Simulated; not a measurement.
## The substitutional impurity Zn_Si in Si3N4 (P6_3/m) at charge +1

Aim: the structure, spin and electronic states of Zn_Si in Si3N4 (P6_3/m) with charge +1. The model is a cell of 126 host atoms with 1 Si taken out and 1 Zn put in.

Main program and level: unnamed code; plane-wave PAW DFT, PBEsol; relaxation and single points of a defect supercell at fixed charge in a uniform background.

## 1. Starting point

The cell holds 126 atoms: 53 Si, 72 N and 1 Zn. Its edges and angles: a = 13.206 Å, b = 13.206 Å, c = 8.731 Å, α = 90.0°, β = 90.0°, γ = 120.0°. It derives from Si3N4 (space group P6_3/m). Nearest the centre at fractional (0.353, 0.473, 0.583): Zn44 at 0.00 Å, N62 at 1.73 Å, N113 at 1.74 Å, N71 at 1.74 Å, N67 at 1.74 Å, Si86 at 2.91 Å, Si2 at 2.91 Å, Si56 at 3.00 Å. The cell carries charge +1.

Known beforehand: the electronic dielectric constant, (4.29, 4.29, 4.37), and the static one, (8.29, 8.29, 8.25), from a response run on this crystal (DFPT, PBEsol) at that run's own cell.

The cell's shortest repeat is 8.7 Å.

The run is spin-polarised, with the moment locked to 3 μB.

## 2. Relaxation, PBEsol

Each atom starts 0.05 Å or so off its site in a random direction: a symmetric start keeps its symmetry, and would miss off-centre moves and Jahn–Teller distortions. Forces are taken at one point at (¼, ¼, ¼). The cell holds 1 electron fewer than the neutral one, with a uniform background that keeps it neutral on the whole. The moment is locked at 3 μB to get this spin state; other moments, where tried, are runs of their own.

File qp1_M3.relax/input.yaml:

```yaml
crystal:
  lattice:
    - [11.43668588, 6.60297367, 0.0]
    - [-11.43668588, 6.60297367, 0.0]
    - [0.0, 0.0, 2.91025578]
  atoms:
    - { symbol: Si, position: [0.01950046, 0.80655545, 0.75] }
    - { symbol: Si, position: [0.3528338, 0.47322211, 0.75] }
    - { symbol: Si, position: [0.68616713, 0.13988878, 0.75] }
    - { symbol: Si, position: [0.21294502, 0.01950046, 0.25] }
    - { symbol: Si, position: [0.54627835, 0.68616713, 0.25] }
    - { symbol: Si, position: [0.87961168, 0.3528338, 0.25] }
    - { symbol: Si, position: [0.13988878, 0.45372165, 0.25] }
    - { symbol: Si, position: [0.47322211, 0.12038832, 0.25] }
    - { symbol: Si, position: [0.80655545, 0.78705498, 0.25] }
    - { symbol: Si, position: [0.19344455, 0.21294502, 0.75] }
    - { symbol: Si, position: [0.52677789, 0.87961168, 0.75] }
    - { symbol: Si, position: [0.86011122, 0.54627835, 0.75] }
    - { symbol: Si, position: [0.12038832, 0.6471662, 0.75] }
    - { symbol: Si, position: [0.45372165, 0.31383287, 0.75] }
    - { symbol: Si, position: [0.78705498, 0.98049954, 0.75] }
    - { symbol: Si, position: [0.31383287, 0.86011122, 0.25] }
    - { symbol: Si, position: [0.6471662, 0.52677789, 0.25] }
    - { symbol: Si, position: [0.98049954, 0.19344455, 0.25] }
    - { symbol: "N", position: [0.0, 0.66666667, 0.75] }
    - { symbol: "N", position: [0.33333333, 0.33333333, 0.75] }
    - { symbol: "N", position: [0.66666667, 0.0, 0.75] }
    - { symbol: "N", position: [0.0, 0.33333333, 0.25] }
    - { symbol: "N", position: [0.33333333, 0.0, 0.25] }
    - { symbol: "N", position: [0.66666667, 0.66666667, 0.25] }
    - { symbol: "N", position: [0.21345843, 0.45653274, 0.75] }
    - { symbol: "N", position: [0.54679176, 0.12319941, 0.75] }
    - { symbol: "N", position: [0.8801251, 0.78986608, 0.75] }
    - { symbol: "N", position: [0.09025902, 0.8801251, 0.25] }
    - { symbol: "N", position: [0.42359235, 0.54679176, 0.25] }
    - { symbol: "N", position: [0.75692569, 0.21345843, 0.25] }
    - { symbol: "N", position: [0.12319941, 0.57640765, 0.25] }
    - { symbol: "N", position: [0.45653274, 0.24307431, 0.25] }
    - { symbol: "N", position: [0.78986608, 0.90974098, 0.25] }
    - { symbol: "N", position: [0.21013392, 0.09025902, 0.75] }
    - { symbol: "N", position: [0.54346726, 0.75692569, 0.75] }
    - { symbol: "N", position: [0.87680059, 0.42359235, 0.75] }
    - { symbol: "N", position: [0.1198749, 0.21013392, 0.25] }
    - { symbol: "N", position: [0.45320824, 0.87680059, 0.25] }
    - { symbol: "N", position: [0.78654157, 0.54346726, 0.25] }
    - { symbol: "N", position: [0.24307431, 0.78654157, 0.75] }
    - { symbol: "N", position: [0.57640765, 0.45320824, 0.75] }
    - { symbol: "N", position: [0.90974098, 0.1198749, 0.75] }
  supercell: [1, 1, 3]
  defects: [{ substitution: { at: 43, symbol: Zn } }]
total_charge: 1
basis:
  ecutwfc: 420
  xc_grid: 2
hamiltonian:
  xc: pbesol
  pseudopotentials: { kind: paw, paw: { folder: soft_1 }, xc_functional: pbe }
kpoints:
  mp_grid: { grid: [1, 1, 1], shift: [0.25, 0.25, 0.25] }
magnetization:
  spin_polarized: true
  initial_magnetization: 3
  spin_locking: { lock_magnetization: hard }
scf:
  occupations: { method: fixed }
  max_iter: 100
output:
  forces: true
  charged_corrections: { epsilon: [4.29, 4.29, 4.37], static_epsilon: [8.29, 8.29, 8.25] }
relax:
  f_tol: 0.02
  max_steps: 80
  random_displacement: { amplitude: 0.05, seed: 6184 }
checkpoint:
  write: "../qp1_M3.relax.run"
  compress: false
  write_wavefunctions: true
  write_every: 100000
```

The run is started by

```bash
dft run input.yaml --threads 4 --pin off --max-ram 15073MiB --backend cpu --events-out ev --progress --plain --runs-dir out
```

Numbers of over 12 decimals in the logs are rounded to 6 here.

Output:

```text
[... repeated set-up lines and file paths are left out, and long positions are rounded to six places ...]
Engine: dft, aarch64-unknown-linux-gnu
Pseudopotentials: kind: paw
Pseudopotential: Si, paw, valence charge 4, recommended cutoff 420 eV (normal), soft_1/Si.paw
Pseudopotential: N, paw, valence charge 5, recommended cutoff 420 eV (normal), soft_1/N.paw
Pseudopotential: Zn, paw, valence charge 12, recommended cutoff 420 eV (normal), soft_1/Zn.paw
Functional definition: PBEsol
  exchange = pbesol_x
  correlation = pbesol_c
Crystal: 126 atoms, lattice volume = 1318.628 Å³
Basis set: ecut = 420 eV, 25805 PW (Γ), exchange–correlation on 180×180×120 points (8 copies of the dense FFT grid, shifted against one another)
Bands: 419, of which v1, the nominal top of the filled ones, is band 292 counted from 1 (291 counted from 0)
Symmetry: 1 space group operations
k-points: 1
Non-local potential: Si, projectors of the file, l = 0: 2, l = 1: 2, l = 2: 1
Non-local potential: N, projectors of the file, l = 0: 2, l = 1: 2, l = 2: 1
Non-local potential: Zn, projectors of the file, l = 0: 2, l = 1: 2, l = 2: 3, l = 3: 1
PAW form: soft (Blöchl's): semilocal exchange-correlation on the pseudo side does not see the compensation charge
PAW frozen core: Si, regenerated for the run's functional, and the local potential with it (the file was generated under x = pbe(κ = 0.804, μ = 0.219515), c = pbe(β = 0.066725))
PAW frozen core: N, regenerated for the run's functional, and the local potential with it (the file was generated under x = pbe(κ = 0.804, μ = 0.219515), c = pbe(β = 0.066725))
PAW frozen core: Zn, regenerated for the run's functional, and the local potential with it (the file was generated under x = pbe(κ = 0.804, μ = 0.219515), c = pbe(β = 0.066725))
PAW one-centre angular grid: Si, 110 points (default); XC on 64 Gauss nodes
PAW one-centre angular grid: N, 110 points (default); XC on 64 Gauss nodes
PAW one-centre angular grid: Zn, 590 points (default); XC on 64 Gauss nodes
Initial density: superposition of atomic densities (chi_scale 0.1, normalization cell, long waves kept (reshape's long-wave potential 0.29 eV rms))
Starting moments: Σ|m| = 3 μB on 126 of 126 sites
Initial wavefunctions: pseudopotential atomic-orbital guess
Functional: x = pbesol(κ = 0.804, μ = 0.123457), c = pbesol(β = 0.046)
SCF iter   1: F=—  HF=-63716.685099 eV  |F-HF|=—  |Δ(HF+E_count)|=         —  Δρ=7.53e-2 (↑7.53e-2 ↓7.40e-2)  dr2=3.27e2  dr2_m=3.21e-1  M=3.000 μB ∫|m|=3.018 μB  β_m=0.30  ethr=3.10e-3  ⟨swp⟩=7.0  Hψ=3322  notcnv=0  defer=244
preconditioner: auto → Resta (q_TF=auto, 2.381 Å⁻¹)  ε∞=3.6  [insulator: Δε(μ)=0.035 eV  Ē_g=15.316 eV  n_scr=282 (ndim 8)  ℏωp=24.7 eV  f_vac=0.010  ε∞_Penn≈3.6]
spin=Collinear: Resta preconditioning applied to the charge; magnetization (m = ρ↑ − ρ↓) channel mixes plain (no charge-response kernel on spin).
SCF iter   2: F=—  HF=-63641.567004 eV  |F-HF|=—  |Δ(HF+E_count)|=    7.51e1  Δρ=4.11e-2 (↑3.84e-2 ↓4.11e-2)  dr2=8.20e1  dr2_m=9.91e-1  M=3.000 μB ∫|m|=3.108 μB  β_m=0.42  ethr=3.10e-3  ⟨swp⟩=4.0  Hψ=1457  notcnv=0  defer=249
SCF iter   3: F=—  HF=-63622.810460 eV  |F-HF|=—  |Δ(HF+E_count)|=    1.88e1  Δρ=2.75e-2 (↑1.78e-2 ↓2.75e-2)  dr2=3.63e1  dr2_m=7.24e-1  M=3.000 μB ∫|m|=3.220 μB  β_m=0.38  ethr=3.10e-3  ⟨swp⟩=3.5  Hψ=1318  notcnv=0  defer=249
SCF iter   4: F=—  HF=-63618.904620 eV  |F-HF|=—  |Δ(HF+E_count)|=    3.91e0  Δρ=1.36e-2 (↑1.14e-2 ↓1.36e-2)  dr2=4.66e0  dr2_m=2.00e-1  M=3.000 μB ∫|m|=3.141 μB  β_m=0.58  ethr=3.10e-3  ⟨swp⟩=3.0  Hψ=1138  notcnv=0  defer=250
SCF iter   5: F=—  HF=-63618.799005 eV  |F-HF|=—  |Δ(HF+E_count)|=   1.06e-1  Δρ=1.02e-2 (↑4.12e-3 ↓1.02e-2)  dr2=3.39e0  dr2_m=1.73e-1  M=3.000 μB ∫|m|=3.186 μB  β_m=0.45  ethr=8.00e-4  ⟨swp⟩=3.0  Hψ=1190  notcnv=0  defer=245
SCF iter   6: F=—  HF=-63618.339847 eV  |F-HF|=—  |Δ(HF+E_count)|=   4.59e-1  Δρ=3.47e-3 (↑1.34e-3 ↓3.47e-3)  dr2=4.13e-1  dr2_m=2.59e-2  M=3.000 μB ∫|m|=3.160 μB  β_m=0.51  ethr=5.81e-4  ⟨swp⟩=2.5  Hψ=849  notcnv=0  defer=247
SCF iter   7: F=—  HF=-63618.323491 eV  |F-HF|=—  |Δ(HF+E_count)|=   1.64e-2  Δρ=2.12e-3 (↑7.12e-4 ↓2.12e-3)  dr2=1.25e-1  dr2_m=1.19e-2  M=3.000 μB ∫|m|=3.149 μB  β_m=0.55  ethr=7.09e-5  ⟨swp⟩=3.0  Hψ=1231  notcnv=0  defer=251
SCF iter   8: F=—  HF=-63618.336819 eV  |F-HF|=—  |Δ(HF+E_count)|=   1.33e-2  Δρ=1.56e-3 (↑5.67e-4 ↓1.56e-3)  dr2=9.72e-2  dr2_m=5.36e-3  M=3.000 μB ∫|m|=3.154 μB  β_m=0.50  ethr=2.15e-5  ⟨swp⟩=3.5  Hψ=1061  notcnv=0  defer=251
SCF iter   9: F=—  HF=-63618.338106 eV  |F-HF|=—  |Δ(HF+E_count)|=   1.29e-3  Δρ=4.95e-4 (↑3.60e-4 ↓4.95e-4)  dr2=1.04e-2  dr2_m=3.46e-4  M=3.000 μB ∫|m|=3.147 μB  β_m=0.51  ethr=1.67e-5  ⟨swp⟩=2.5  Hψ=659  notcnv=0  defer=251
SCF iter  10: F=—  HF=-63618.341449 eV  |F-HF|=—  |Δ(HF+E_count)|=   3.34e-3  Δρ=2.90e-4 (↑1.52e-4 ↓2.90e-4)  dr2=3.46e-3  dr2_m=1.49e-4  M=3.000 μB ∫|m|=3.148 μB  β_m=0.51  ethr=1.79e-6  ⟨swp⟩=2.0  Hψ=1048  notcnv=0  defer=251
SCF iter  11: F=—  HF=-63618.343121 eV  |F-HF|=—  |Δ(HF+E_count)|=   1.67e-3  Δρ=2.40e-4 (↑7.10e-5 ↓2.40e-4)  dr2=1.89e-3  dr2_m=1.26e-4  M=3.000 μB ∫|m|=3.149 μB  β_m=0.46  ethr=5.94e-7  ⟨swp⟩=2.0  Hψ=1217  notcnv=0  defer=251
SCF iter  12: F=—  HF=-63618.343437 eV  |F-HF|=—  |Δ(HF+E_count)|=   3.15e-4  Δρ=6.66e-5 (↑4.04e-5 ↓6.66e-5)  dr2=2.31e-4  dr2_m=9.18e-6  M=3.000 μB ∫|m|=3.149 μB  β_m=0.61  ethr=3.24e-7  ⟨swp⟩=2.0  Hψ=834  notcnv=0  defer=251
SCF iter  13: F=—  HF=-63618.343739 eV  |F-HF|=—  |Δ(HF+E_count)|=   3.02e-4  Δρ=5.20e-5 (↑2.17e-5 ↓5.20e-5)  dr2=1.01e-4  dr2_m=6.09e-6  M=3.000 μB ∫|m|=3.150 μB  β_m=0.55  ethr=3.96e-8  ⟨swp⟩=2.0  Hψ=1044  notcnv=0  defer=251
SCF iter  14: F=—  HF=-63618.343787 eV  |F-HF|=—  |Δ(HF+E_count)|=   4.82e-5  Δρ=3.32e-5 (↑1.07e-5 ↓3.32e-5)  dr2=3.65e-5  dr2_m=2.57e-6  M=3.000 μB ∫|m|=3.150 μB  β_m=0.56  ethr=1.74e-8  ⟨swp⟩=2.0  Hψ=983  notcnv=0  defer=251
SCF iter  15: F=-63618.343792 eV  HF=-63618.343792 eV  |F-HF|=1.34e-7  |Δ(HF+E_count)|=   4.71e-6  Δρ=8.31e-6 (↑5.50e-6 ↓8.31e-6)  dr2=2.57e-6  dr2_m=1.06e-7  M=3.000 μB ∫|m|=3.150 μB  ethr=1.72e-9  ⟨swp⟩=2.5  Hψ=2393  notcnv=0
SCF 1 converged in 15 iterations: F = -63618.343792 eV  dr2 = 2.57e-6
  greatest PAW one-centre occupation: 0.990 electrons in one spin orbital (limit 2), on the Zn atom at site 43 (counted from 0), in its partial waves of l = 2
relax step   1: F+E_penalty+E_count = -63618.34379173 eV  Δ(F+E_penalty+E_count) = +0.000e0 eV  max|allowed force component| = 5.981e0 eV/Å  Δτ_max = 0.0000 Å  (15 SCF iters, dr2 threshold 1.00e-5 eV, accepted)
[...]
relax step   5: F+E_penalty+E_count = -63625.37937421 eV  Δ(F+E_penalty+E_count) = -3.349e-2 eV  max|allowed force component| = 1.891e-1 eV/Å  Δτ_max = 0.0767 Å  (9 SCF iters, dr2 threshold 3.48e-5 eV, accepted)
relax step   6: F+E_penalty+E_count = -63625.38841509 eV  Δ(F+E_penalty+E_count) = -9.041e-3 eV  max|allowed force component| = 3.625e-2 eV/Å  Δτ_max = 0.0127 Å  (9 SCF iters, dr2 threshold 2.30e-6 eV, accepted)
SCF iter   1: F=—  HF=-63625.389318 eV  |F-HF|=—  |Δ(HF+E_count)|=         —  Δρ=1.39e-4 (↑8.10e-5 ↓1.39e-4)  dr2=5.79e-4  dr2_m=5.21e-5  M=3.000 μB ∫|m|=3.187 μB  β_m=0.30  ethr=4.78e-7  ⟨swp⟩=4.0  Hψ=1601  notcnv=0  defer=251
SCF iter   2: F=—  HF=-63625.389256 eV  |F-HF|=—  |Δ(HF+E_count)|=   6.23e-5  Δρ=8.45e-5 (↑5.86e-5 ↓8.45e-5)  dr2=2.58e-4  dr2_m=1.63e-5  M=3.000 μB ∫|m|=3.187 μB  β_m=0.31  ethr=9.93e-8  ⟨swp⟩=1.5  Hψ=869  notcnv=0  defer=244
SCF iter   3: F=—  HF=-63625.389226 eV  |F-HF|=—  |Δ(HF+E_count)|=   3.00e-5  Δρ=6.97e-5 (↑4.09e-5 ↓6.97e-5)  dr2=1.35e-4  dr2_m=1.45e-5  M=3.000 μB ∫|m|=3.187 μB  β_m=0.35  ethr=4.43e-8  ⟨swp⟩=2.0  Hψ=1034  notcnv=0  defer=244
SCF iter   4: F=—  HF=-63625.389215 eV  |F-HF|=—  |Δ(HF+E_count)|=   1.03e-5  Δρ=3.60e-5 (↑1.42e-5 ↓3.60e-5)  dr2=4.34e-5  dr2_m=3.28e-6  M=3.000 μB ∫|m|=3.187 μB  β_m=0.31  ethr=2.31e-8  ⟨swp⟩=2.0  Hψ=1038  notcnv=0  defer=244
SCF iter   5: F=—  HF=-63625.388743 eV  |F-HF|=—  |Δ(HF+E_count)|=   4.72e-4  Δρ=1.87e-5 (↑8.87e-6 ↓1.87e-5)  dr2=1.17e-5  dr2_m=9.04e-7  M=3.000 μB ∫|m|=3.187 μB  β_m=0.30  ethr=7.45e-9  ⟨swp⟩=2.0  Hψ=650  notcnv=0  defer=244
SCF iter   6: F=—  HF=-63625.388743 eV  |F-HF|=—  |Δ(HF+E_count)|=   5.09e-7  Δρ=6.82e-6 (↑5.17e-6 ↓6.82e-6)  dr2=1.28e-6  dr2_m=1.28e-7  M=3.000 μB ∫|m|=3.187 μB  β_m=0.40  ethr=2.01e-9  ⟨swp⟩=1.0  Hψ=594  notcnv=0  defer=244
SCF iter   7: F=—  HF=-63625.388743 eV  |F-HF|=—  |Δ(HF+E_count)|=   5.36e-9  Δρ=3.79e-6 (↑2.39e-6 ↓3.79e-6)  dr2=4.05e-7  dr2_m=3.61e-8  M=3.000 μB ∫|m|=3.187 μB  β_m=0.45  ethr=2.20e-10  ⟨swp⟩=2.0  Hψ=1038  notcnv=0  defer=244
iter 8 did not close the SCF: its close was put off for a magnetic moment that had not settled (scf_convergence_deferred on its scf_iter line)
SCF iter   8: F=-63625.388743 eV  HF=-63625.388743 eV  |F-HF|=7.57e-9  |Δ(HF+E_count)|=   1.73e-8  Δρ=1.02e-6 (↑7.64e-7 ↓1.02e-6)  dr2=3.20e-8  dr2_m=3.46e-9  M=3.000 μB ∫|m|=3.187 μB  β_m=0.50  ethr=1.72e-11  ⟨swp⟩=2.0  Hψ=2413  notcnv=0
SCF iter   9: F=-63625.388743 eV  HF=-63625.388743 eV  |F-HF|=1.00e-9  |Δ(HF+E_count)|=   1.18e-8  Δρ=6.66e-7 (↑3.86e-7 ↓6.66e-7)  dr2=1.43e-8  dr2_m=1.30e-9  M=3.000 μB ∫|m|=3.187 μB  ethr=5.49e-12  ⟨swp⟩=2.0  Hψ=1886  notcnv=0
SCF 7 converged in 9 iterations: F = -63625.388743 eV  dr2 = 1.43e-8
relax step   7: F+E_penalty+E_count = -63625.38874288 eV  Δ(F+E_penalty+E_count) = -3.278e-4 eV  max|allowed force component| = 1.754e-2 eV/Å  Δτ_max = 0.0024 Å  (9 SCF iters, accepted)
NSCF: frozen V_eff on 1 k-points
the band table was solved once a step of the walk had ended and its energy, with any forces and stress, was formed, with the checks that follow a solve (4359 applications of the Hamiltonian). They found nothing against the state; [...]
SCF converged after 9 iterations
Stability checked in part: among states of this total moment the steps that led to this state did not find it unstable. No probe was made; neither looks for a lower state of another moment (fixed_total_moment; see scf.lower_state_search)
Magnetization: 3.0000 μB (293.0000 up, 290.0000 down)
Absolute magnetization: 3.1926 μB (∫|ρ↑−ρ↓|, with the PAW one-centre terms)
Spin contamination: 0.0051 ħ² per cell (⟨S²⟩ above its minimum at these occupations)
Per-site moments (μB) at R_I (Å): [(-3.322205363359026e-5, 0.713577), (0.000113705, 0.692556), (-4.924452650007419e-5, 0.713328), [... 123 left out ...]
Free energy (F): -63625.388743 eV
Harris-Foulkes:  -63625.388743 eV  (|F-HF|=1.00e-9)
Internal energy: -63625.388743 eV  (E = F + TS)
E sigma→0 (E₀):  -63625.388743 eV
Fermi energy:    7.834423 (↑ 7.818008, ↓ 7.834423) eV
--- Per-component energies (eV) ---
  E_band       = 495.881064
  E_kinetic    = 12038.275232
  E_local      = -20630.090458  (includes V_loc(G=0)·N_el)
  E_nonlocal   = 4474.074016
  E_hartree    = 7373.116609
  E_xc         = -7384.636424
  E_vxc        = -8120.340333  (∫ρ·V_xc dr)
  E_paw        = -37154.723638  (= ΣΔE_a)
  E_vpaw       = -2012.336976  (= ΣTr[D̂ρ^β])
  E_aug_tail   = 0.064209  (compensation charges beyond the density's cutoff)
  E_ewald      = -22345.961477
  E_core_change = 4.493188  (= ΣΔE_core)
  E_smearing   = -0.000000  (= −TS)
  E_closure    = 0.000000  (closes the sum)
  E_deformation_potential = 16.265656  (in the stress; not in F)
  Σ components = -63625.388743   (vs F -63625.388743, Δ=0.00e0)
--- Forces (eV/Å), atoms counted from 1 ---
  atom   1  Si    -0.00074644    -0.00113957    -0.00083147
  atom   2  Si     0.00233757     0.00004264     0.00736265
  [... 41 atoms left out ...]
  atom  44  Zn    -0.00493042    -0.00614016    -0.00110146
  [... 7 atoms left out ...]
  atom  52  Si     0.00105562    -0.00093159    -0.00102990
  [... 3 atoms left out ...]
  atom  56  Si     0.01754241    -0.00438455    -0.00269151
  [... 5 atoms left out ...]
  atom  62  N     -0.01104407    -0.00010717     0.00697546
  [... 4 atoms left out ...]
  atom  67  N     -0.01072564     0.00125856     0.00023024
  [... 3 atoms left out ...]
  atom  71  N     -0.00526311    -0.00047106    -0.00416684
  [... 14 atoms left out ...]
  atom  86  Si     0.00381029     0.00031412     0.00248070
  [... 2 atoms left out ...]
  atom  89  Si     0.00863526     0.00473198    -0.00293069
  [... 23 atoms left out ...]
  atom 113  N     -0.00968554    -0.00229636     0.00234699
  [... 13 atoms left out ...]
  max |Σ_I F_I| component: 2.93e-5 eV/Å
--- Charged-cell corrections in eV (Makov–Payne, q = +1.000 e, ε = [8.290, 8.290, 8.250]) ---
  F (periodic)     = -63625.388743  (uncorrected; the corrections below are reported, never added to it)
  E_corr1          = +0.218289  (monopole, q²α_M/2ε̄L, of the cell on which ε is isotropic)
  F Makov-Payne    = -63625.170453  (F + E_corr1; no measured alignment; for a localised charge, not one spread in a band: unchecked)
  no potential alignment in this run, which stands beside a crystal: run the host's input off dft write-host-input, and read the two finished runs by dft place-levels (neither reads a slab, a wire or a sheet, whose cell leaves a vacuum)
--- Band table (eV) ---
  k-point 0 ↑: bands = ["-9.8756", "-9.7230", "-9.6601", "-9.2422", [... 411 left out ...] "17.1957", "17.2100", "17.2338", "17.2576"]
  k-point 0 ↓: bands = ["-9.8511", "-9.7039", "-9.6200", "-9.2158", [... 411 left out ...] "17.2153", "17.2295", "17.2483", "17.2721"]
--- Relaxed structure (7 steps of the walk, 7 accepted, 0 SCFs on fresh bases) ---
  F+E_penalty+E_count = -63625.38874288 eV   max|allowed force component| = 1.754e-2 eV/Å
  atoms:
    - { symbol: Si, position: [0.019584, 0.806210, 0.249348] }
    - { symbol: Si, position: [0.352843, 0.475558, 0.250591] }
    [... 41 atoms left out ...]
    - { symbol: Zn, position: [0.354994, 0.475327, 0.583811] }
    [... 7 atoms left out ...]
    - { symbol: Si, position: [0.189164, 0.205811, 0.583459] }
    [... 3 atoms left out ...]
    - { symbol: Si, position: [0.458103, 0.312450, 0.583251] }
    [... 5 atoms left out ...]
    - { symbol: N, position: [0.331414, 0.320149, 0.583932] }
    [... 4 atoms left out ...]
    - { symbol: N, position: [0.199792, 0.451937, 0.583688] }
    [... 3 atoms left out ...]
    - { symbol: N, position: [0.432082, 0.553359, 0.401820] }
    [... 14 atoms left out ...]
    - { symbol: Si, position: [0.352949, 0.475570, 0.917027] }
    [... 2 atoms left out ...]
    - { symbol: Si, position: [0.550128, 0.689067, 0.752837] }
    [... 23 atoms left out ...]
    - { symbol: N, position: [0.432420, 0.553334, 0.765670] }
    [... 13 atoms left out ...]
```

Elapsed: 8.8 min, on 4 threads of Arm Neoverse V1, shared host; peak memory 5.7 GiB; 35 min of CPU time.

The steps of the relaxation:

```tsv
step	energy less that of the first step (eV)	largest force component (eV/Å)
1	0.0000	5.9810
2	-4.4999	3.2656
3	-6.9820	0.3639
4	-7.0021	0.7458
5	-7.0356	0.1891
6	-7.0446	0.0362
7	-7.0450	0.0175
```

The atoms that moved most (Å, from the sites as typed, ahead of the random displacement, the mean shift of all atoms taken out):

```tsv
atom	dx	dy	dz	length
N113	0.024	0.101	0.135	0.170
N71	0.019	0.098	-0.131	0.165
N62	0.126	-0.101	0.004	0.161
N67	-0.106	-0.122	0.002	0.161
N76	0.013	-0.086	0.000	0.087
Si52	0.030	-0.076	0.000	0.082
N119	0.005	0.067	0.020	0.070
N35	0.006	0.068	-0.014	0.070
```

The largest force component ends at 0.0175 eV/Å, within the tolerance of 0.02 eV/Å. The energy fell by 7.04 eV, counted from the randomly displaced start.

Neighbours of Zn44 at the end:

```tsv
atom	distance (Å)
N71	1.890
N113	1.891
N62	1.913
N67	1.914
Si86	2.909
Si2	2.909
Si56	3.067
Si47	3.081
Si89	3.084
N83	3.094
Si52	3.110
Si91	3.119
Si49	3.121
```

[end of part 1 of 2]

[Logs are printed without paths, hosts, clocks, repeated set-up lines and the standing remarks that a program may print on its own settings, such as how far it seeks lower states.]

[Hosts, paths, dates, database ids (printed as entryN), source tags and the programs' standing remarks are cut or masked in the printed files.]

[A defect's name tells the site on which it was built; relaxed atoms can leave that site.]

[For some hosts the program warned that the k-mesh of the response run may be too coarse for force constants and the static dielectric constant; such warnings are not shown here.]
